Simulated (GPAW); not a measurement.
Planning a run of GPAW 26.7.0 on LiNbO3 (R3c). The input:

```python
import json
import numpy as np
from gpaw.mpi import world
from gpaw import GPAW

calc = GPAW('gs.gpw').fixed_density(kpts={'size': (6, 6, 6), 'gamma': True},
    nbands=164,
    convergence={'bands': 141},
    txt='nscf.txt')
calc.write('full.gpw', mode='all')
res = {}
kpts = calc.get_ibz_k_points()
res['kpts'] = kpts
res['eigenvalues'] = [calc.get_eigenvalues(kpt=k) for k in range(len(kpts))]
res['n_electrons'] = calc.get_number_of_electrons()

if world.rank == 0:
    with open('result.json', 'w') as f:
        json.dump(res, f, default=lambda x: x.tolist())
```

```sh
mpirun -n 4 gpaw python run.py
```

The stored states that it reads are on a 6×6×6 mesh. It takes space group R3c (No. 161, trigonal). The conventional cell has a = 5.152 Å, b = 5.152 Å, c = 13.869 Å, α = 90.00°, β = 90.00°, γ = 120.00°. Li has 6 O at 2.07 to 2.24 Å nearest. Nearest to Nb lie 6 O at 1.88 to 2.13 Å. O has 2 Nb at 1.88 to 2.13 Å and 2 Li at 2.07 to 2.24 Å nearest. Farther neighbours and most contacts between anions are not listed.

**Question.** How long will it take on 4 MPI ranks of Arm Neoverse N1, shared host, and how much memory?

It took 4.4 min; on shared hardware allow 2.2 min to 8.8 min. Peak host memory was 1.5 GiB.

[Paths, hosts, dates, memory and timing lines, banners, echoed tables and standing remarks are left out of the program output.]

[Logs are printed without paths, hosts, clocks, repeated set-up lines and the standing remarks that a program may print on its own settings, such as how far it seeks lower states.]

[Runs of the session that timed out or met a known fault of the program may be left out.]

[Hosts, paths, dates, database ids (printed as entryN), source tags and the programs' standing remarks are cut or masked in the printed files.]
